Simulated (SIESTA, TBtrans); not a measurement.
# point contact of two Ir(111) tips, apexes (Ir and Ir) 2.74 Å apart as built, 3 x 3 cell (relaxed at zero bias, lead layers held): electron transport, part 3 of 3

The experiment to be met: low-temperature conductance histograms of Rh, Pd, Ir and Pt show a single peak, centred between 1.5 and 2.5 G0, taken as a one-atom contact (Quantum properties of atomic-sized conductors (review, 2002), arXiv cond-mat/0208239). Aim: how much does the transmission of point contact of two Ir(111) tips, apexes (Ir and Ir) 2.74 Å apart as built, 3 x 3 cell (relaxed at zero bias, lead layers held) hang on the level of theory, and what does each level cost? The current runs along the third cell vector; the first and last atoms are layers of the leads.

SIESTA 5.4.2 and TBtrans 5.4.2; PBE, numerical atomic orbitals (SZP), PseudoDojo norm-conserving files converted to PSML; other levels are named step by step (the session's first sound run).

So far, conductance (G₀): step 5 (T(E) at 0 V, case PBE, SZP, periodic) 0.888; step 7 (case basis SZ) 0.111. Also open channels of the lead: step 5 13.2.

## 8. Self-consistent junction, 0 V, case functional LDA

This step: LDA, numerical atomic orbitals (SZP), PseudoDojo norm-conserving files converted to PSML; periodic run of the junction (SIESTA 5.4.2).

Changed here: functional LDA. The functional moves the levels of the channel against the Fermi level. The electrode was run again at this level first.

DEV.fdf

```
SystemLabel DEV
NumberOfAtoms 71
NumberOfSpecies 1
%block ChemicalSpeciesLabel
  1 77 Ir
%endblock ChemicalSpeciesLabel
LatticeConstant 1.0 Ang
%block LatticeVectors
  8.209510 0.000000 0.000000
  4.104755 7.109644 0.000000
  0.000000 0.000000 24.860021
%endblock LatticeVectors
AtomicCoordinatesFormat Ang
%block AtomicCoordinatesAndAtomicSpecies
  0.000000 0.000000 1.117173 1
  1.368252 2.369881 1.117173 1
  2.736503 4.739763 1.117173 1
  2.736503 0.000000 1.117173 1
  4.104755 2.369881 1.117173 1
  5.473006 4.739763 1.117173 1
  5.473006 0.000000 1.117173 1
  6.841258 2.369881 1.117173 1
  8.209510 4.739763 1.117173 1
  1.368252 0.789960 3.351518 1
  2.736503 3.159842 3.351518 1
  4.104755 5.529723 3.351518 1
  4.104755 0.789960 3.351518 1
  5.473006 3.159842 3.351518 1
  6.841258 5.529723 3.351518 1
  6.841258 0.789960 3.351518 1
  8.209510 3.159842 3.351518 1
  9.577761 5.529723 3.351518 1
  2.736503 1.579921 5.585864 1
  4.104755 3.949802 5.585864 1
  5.473006 6.319684 5.585864 1
  5.473006 1.579921 5.585864 1
  6.841258 3.949802 5.585864 1
  8.209510 6.319684 5.585864 1
  8.209510 1.579921 5.585864 1
  9.577761 3.949802 5.585864 1
  10.946013 6.319684 5.585864 1
  5.473900 4.627342 7.614375 1
  4.203100 2.426661 7.614468 1
  6.744345 2.426866 7.614375 1
  5.472535 3.159570 9.593401 1
  5.474631 3.160780 13.038651 1
  5.473570 4.628609 15.024703 1
  4.202728 2.426446 15.023470 1
  6.745281 2.425946 15.024704 1
  2.736503 1.579921 17.039811 1
  4.104755 3.949802 17.039811 1
  5.473006 6.319684 17.039811 1
  5.473006 1.579921 17.039811 1
  6.841258 3.949802 17.039811 1
  8.209510 6.319684 17.039811 1
  8.209510 1.579921 17.039811 1
  9.577761 3.949802 17.039811 1
  10.946013 6.319684 17.039811 1
  0.000000 0.000000 19.274157 1
  1.368252 2.369881 19.274157 1
  2.736503 4.739763 19.274157 1
  2.736503 0.000000 19.274157 1
  4.104755 2.369881 19.274157 1
  5.473006 4.739763 19.274157 1
  5.473006 0.000000 19.274157 1
  6.841258 2.369881 19.274157 1
  8.209510 4.739763 19.274157 1
  1.368252 0.789960 21.508503 1
  2.736503 3.159842 21.508503 1
  4.104755 5.529723 21.508503 1
  4.104755 0.789960 21.508503 1
  5.473006 3.159842 21.508503 1
  6.841258 5.529723 21.508503 1
  6.841258 0.789960 21.508503 1
  8.209510 3.159842 21.508503 1
  9.577761 5.529723 21.508503 1
  2.736503 1.579921 23.742848 1
  4.104755 3.949802 23.742848 1
  5.473006 6.319684 23.742848 1
  5.473006 1.579921 23.742848 1
  6.841258 3.949802 23.742848 1
  8.209510 6.319684 23.742848 1
  8.209510 1.579921 23.742848 1
  9.577761 3.949802 23.742848 1
  10.946013 6.319684 23.742848 1
%endblock AtomicCoordinatesAndAtomicSpecies
XC.Functional LDA
XC.Authors PW92
PAO.BasisSize SZP
PAO.EnergyShift 0.01 Ry
PAO.SplitNorm 0.15
Mesh.Cutoff 250 Ry
ElectronicTemperature 300 K
Spin non-polarized
MaxSCFIterations 200
SCF.MustConverge true
SCF.DM.Tolerance 0.0001
SCF.H.Tolerance 0.001 eV
SCF.Mixer.Method Pulay
SCF.Mixer.Weight 0.05
SCF.Mixer.History 10
WriteMullikenPop 1
%block kgrid.MonkhorstPack
  3 0 0 0.0
  0 3 0 0.0
  0 0 1 0.0
%endblock kgrid.MonkhorstPack
%block TS.Elecs
  Left
  Right
%endblock TS.Elecs
%block TS.Elec.Left
  HS ELEC.TSHS
  chemical-potential Left
  semi-inf-direction -A3
  electrode-position 1
  bulk false
  Eta 0.0001 eV
  Out-of-core true
  tbt.Out-of-core false
%endblock TS.Elec.Left
%block TS.Elec.Right
  HS ELEC.TSHS
  chemical-potential Right
  semi-inf-direction +A3
  electrode-position end -1
  bulk false
  Eta 0.0001 eV
  Out-of-core true
  tbt.Out-of-core false
%endblock TS.Elec.Right
%block TS.ChemPots
  Left
  Right
%endblock TS.ChemPots
%block TS.ChemPot.Left
  mu V/2
  contour.eq
    begin
      C-Left
      T-Left
    end
%endblock TS.ChemPot.Left
%block TS.Contour.C-Left
  part circle
  from -120.0 eV + V/2 to -10 kT + V/2
  points 40
  method g-legendre
%endblock TS.Contour.C-Left
%block TS.Contour.T-Left
  part tail
  from prev to inf
  points 10
  method g-fermi
%endblock TS.Contour.T-Left
%block TS.ChemPot.Right
  mu -V/2
  contour.eq
    begin
      C-Right
      T-Right
    end
%endblock TS.ChemPot.Right
%block TS.Contour.C-Right
  part circle
  from -120.0 eV - V/2 to -10 kT - V/2
  points 40
  method g-legendre
%endblock TS.Contour.C-Right
%block TS.Contour.T-Right
  part tail
  from prev to inf
  points 10
  method g-fermi
%endblock TS.Contour.T-Right
TS.Elecs.Neglect.Principal true
TS.Contours.Eq.Pole 2.5 eV
%block TS.Contours.nEq
  neq
%endblock TS.Contours.nEq
%block TS.Contour.nEq.neq
  part line
  from -|V|/2 - 5 kT to |V|/2 + 5 kT
  delta 0.02 eV
  method mid-rule
%endblock TS.Contour.nEq.neq
SaveElectrostaticPotential true
DM.UseSaveDM true
SolutionMethod diagon
TS.HS.Save true
```

Run with:

```
OMP_NUM_THREADS=1 mpirun -n 8 siesta DEV.fdf > lda.scf0.out
```

What it wrote:

```text
[...]
initatomlists: Number of atoms, orbitals, and projectors:     71   923  2272
siesta: k-grid: Number of k-points = 5
Attempting to read DM from file... Failed...
InitMesh: MESH = 72 x 72 x 240 = 1244160
[...]
iscf     Eharris(eV)        E_KS(eV)     FreeEng(eV)     dDmax    Ef(eV) dHmax(eV)
[...]
scf:   25  -221914.687921  -221914.687913  -221914.870297  0.000048 -1.577406  0.004014
   scf:   26  -221914.687924  -221914.687919  -221914.870303  0.000082 -1.577500  0.001693
   scf:   27  -221914.687936  -221914.687928  -221914.870307  0.000063 -1.577495  0.001203
   scf:   28  -221914.687940  -221914.687934  -221914.870309  0.000045 -1.577476  0.000946
[...]
SCF Convergence by DM+H criterion
max |DM_out - DM_in|         :     0.0000446194
max |H_out - H_in|      (eV) :     0.0009455824
SCF cycle converged after 28 iterations
siesta:         Total = -221914.687934
siesta:         Fermi =      -1.577476
dhscf: Vacuum level (max, mean) =    1.975324    1.352460 eV
Job completed
```

Elapsed: 2.2 min, on 8 MPI ranks of Arm Neoverse V1, shared host; peak memory 1.8 GiB.

The largest force on an atom between the electrode layers is 2.7 eV/Å.

## 9. Transmission at zero bias, case functional LDA

This step: LDA, numerical atomic orbitals (SZP), PseudoDojo norm-conserving files converted to PSML; Hamiltonian of the periodic cell between leads' self-energies (TBtrans 5.4.2).

TBT.fdf

```
TS.Voltage 0 eV
TBT.HS DEV.TSHS
%block TBT.k
  4 0 0 0.0
  0 4 0 0.0
  0 0 1 0.0
%endblock TBT.k
%block TBT.Contour.line
  from -0.62 eV to 0.62 eV
  delta 0.04 eV
  method mid-rule
%endblock TBT.Contour.line
TBT.T.Bulk true
TBT.DOS.Gf true
TBT.T.Eig 5
TBT.Elecs.Eta 0.0001 eV
%include DEV.fdf
```

Run with:

```
OMP_NUM_THREADS=1 mpirun -n 8 tbtrans TBT.fdf > lda.tbt0.out
```

What it wrote:

```text
[set-up: chosen lines alone; mixer, timer, moment and ruler lines and repeats of a warning are left out throughout]
                           *  WELCOME TO TBtrans  *
reinit: Reading from file TBT.fdf
reinit: System Label: DEV
tbt: Number of transport k-points = 10
tbt: Electronic temperature (reference)             =  300.0000 K
tbt: No applied bias
tbt:           >> Electrodes <<
tbt: >> Left
tbt:   Chemical shift                               =    0.000000 eV
tbt:   Electronic temperature                       =  300.000000 K
[...]
tbt:   Electronic temperature                       =  300.000000 K
tbt:   Electrode self-energy imaginary Eta          =  0.1000E-03 eV
ts:              >> TBtrans contour <<
 Left principal cell is perfect!
 Right principal cell is perfect!
Region (17): [A]-device
  [ 28 -- 44 ]
  [ 1 -- 27 ]
  [ 28 -- 31 ]
  [ 45 -- 71 ]
  [ 32 -- 44 ]
Region (2): [TRI] device region
tbt: [memory] sum of electrode and sparse: 36.500 MB
tbt: Estimated file size of DEV.TBT.nc: 1.111 MB
[...]
Currents (ensure entire Fermi function window):
Left -> Right, V [V] / I [A]:  0.00000     V /  0.00000     A
Left -> Right, V [V] / P [W]:  0.00000     V /  0.00000     W
```

Wall time 3.5 min (8 MPI ranks); peak memory 0.87 GiB.

One spin. Transmission against energy, zero at the Fermi level:

```csv
energy (eV),transmission
-0.600,0.471
-0.560,0.585
-0.520,0.716
-0.480,0.827
-0.440,0.888
-0.400,0.902
-0.360,0.942
-0.320,0.917
-0.280,0.886
-0.240,0.869
-0.200,0.887
-0.160,0.905
-0.120,0.910
-0.080,0.913
-0.040,0.896
0.000,0.854
0.040,0.830
0.080,0.838
0.120,0.852
0.160,0.944
0.200,1.13
0.240,1.19
0.280,1.23
0.320,1.25
0.360,1.33
0.400,1.47
0.440,1.76
0.480,2.12
0.520,2.25
0.560,2.33
0.600,2.41
```

The conductance is 0.863 G0, 2.8 % under that of the case PBE, SZP, periodic. The largest eigenchannels at the Fermi level pass 0.79, 0.044 and 0.019 (means over the transverse mesh).

## 10. The ladder of levels

This step: transmission of one junction over levels of basis, functional and code, with cost (SIESTA post-processed).

The levels are set side by side. They share one geometry, unless a row names other leads, so they differ by the settings that each row names.

Times from shared hosts. Ladder, by row:

```csv
level,program,"T at E_F, sum over listed spins",conductance (G0),r.m.s. of T(E) from the first row,"core-minutes, all zero-bias steps"
"PBE, SZP, periodic",TBtrans,0.8829,0.8877,0,50.14
basis SZ,TBtrans,0.1278,0.111,0.9857,24.57
functional LDA,TBtrans,0.8542,0.863,0.0598,49.63
```

1e-10 stands for smaller values and for energies where a level's lead has no channel. Transmission against energy, zero at the Fermi level:

```csv
energy (eV),"PBE, SZP, periodic",basis SZ,functional LDA
-0.600,0.446,0.115,0.471
-0.560,0.548,0.0997,0.585
-0.520,0.673,0.0972,0.716
-0.480,0.781,0.0957,0.827
-0.440,0.878,0.0871,0.888
-0.400,0.867,0.0776,0.902
-0.360,0.865,0.0717,0.942
-0.320,0.880,0.0685,0.917
-0.280,0.879,0.0659,0.886
-0.240,0.874,0.0646,0.869
-0.200,0.894,0.0650,0.887
-0.160,0.917,0.0677,0.905
-0.120,0.924,0.0747,0.910
-0.080,0.934,0.0854,0.913
-0.040,0.934,0.101,0.896
0.000,0.883,0.128,0.854
0.040,0.847,0.0985,0.830
0.080,0.846,0.116,0.838
0.120,0.839,0.183,0.852
0.160,0.917,0.262,0.944
0.200,1.05,0.336,1.13
0.240,1.18,0.421,1.19
0.280,1.21,0.518,1.23
0.320,1.23,0.627,1.25
0.360,1.29,0.702,1.33
0.400,1.42,0.627,1.47
0.440,1.61,0.540,1.76
0.480,1.90,0.432,2.12
0.520,2.19,0.304,2.25
0.560,2.28,0.221,2.33
0.600,2.43,0.167,2.41
```

## 11. Results

```json
{
 "conductance, PBE, SZP, periodic": "0.888 G₀",
 "conductance, basis SZ": "0.111 G₀",
 "conductance, functional LDA": "0.863 G₀",
 "largest force component left on a free atom in the relaxation shown, at its settings": "0.0416 eV/Å"
}
```

**Reading.** The conductance is 0.888 G0 by PBE, SZP, periodic and spans 0.111 (basis SZ) to 0.888 G0 (PBE, SZP, periodic) over the 3 levels of the ladder counted here; side tests aren't counted. So the choice decides the result. Against the experiment, the case PBE, SZP, periodic gives 0.888 G0, which is lower; 0 of the 3 cases fall between 1.5 and 2.5 G0. A histogram averages over many geometries, of which this is one. Among rungs that give a conductance the cost spans 25 to 50 core-minutes on shared hosts, where costs within about 30 % count as alike and the number of cycles enters too; among the ladder's rungs the cheapest within 10 % of the conductance by PBE, SZP, periodic is functional LDA or PBE, SZP, periodic, a match at the Fermi level that need not hold over the whole curve. The lower face lies in the electrode layer itself, so the junction's own Hamiltonian is kept there and the leads enter by their self-energies alone. In the case basis SZ T(E) doesn't run one way near the Fermi level; it lies from 0.085 to 0.13 within 0.08 eV. The transverse mesh and the energy step were not refined, so the conductance is not shown to be converged. After the relaxation the apexes stand 3.45 Å apart. Spin-orbit coupling is left out. Of the session's 11 records, 2 are not shown: repeated electrode runs and relaxations, cycles of the same form as earlier ones, some side tests of settings, or summaries that rest on unsound runs.

[Logs are printed without paths, hosts, clocks, repeated set-up lines and the standing remarks that a program may print on its own settings, such as how far it seeks lower states.]

[Hosts, paths, dates, database ids (printed as entryN), source tags and the programs' standing remarks are cut or masked in the printed files.]

[The hand estimate by Mott's formula is printed only where it lies within 25 % of the full integral.]
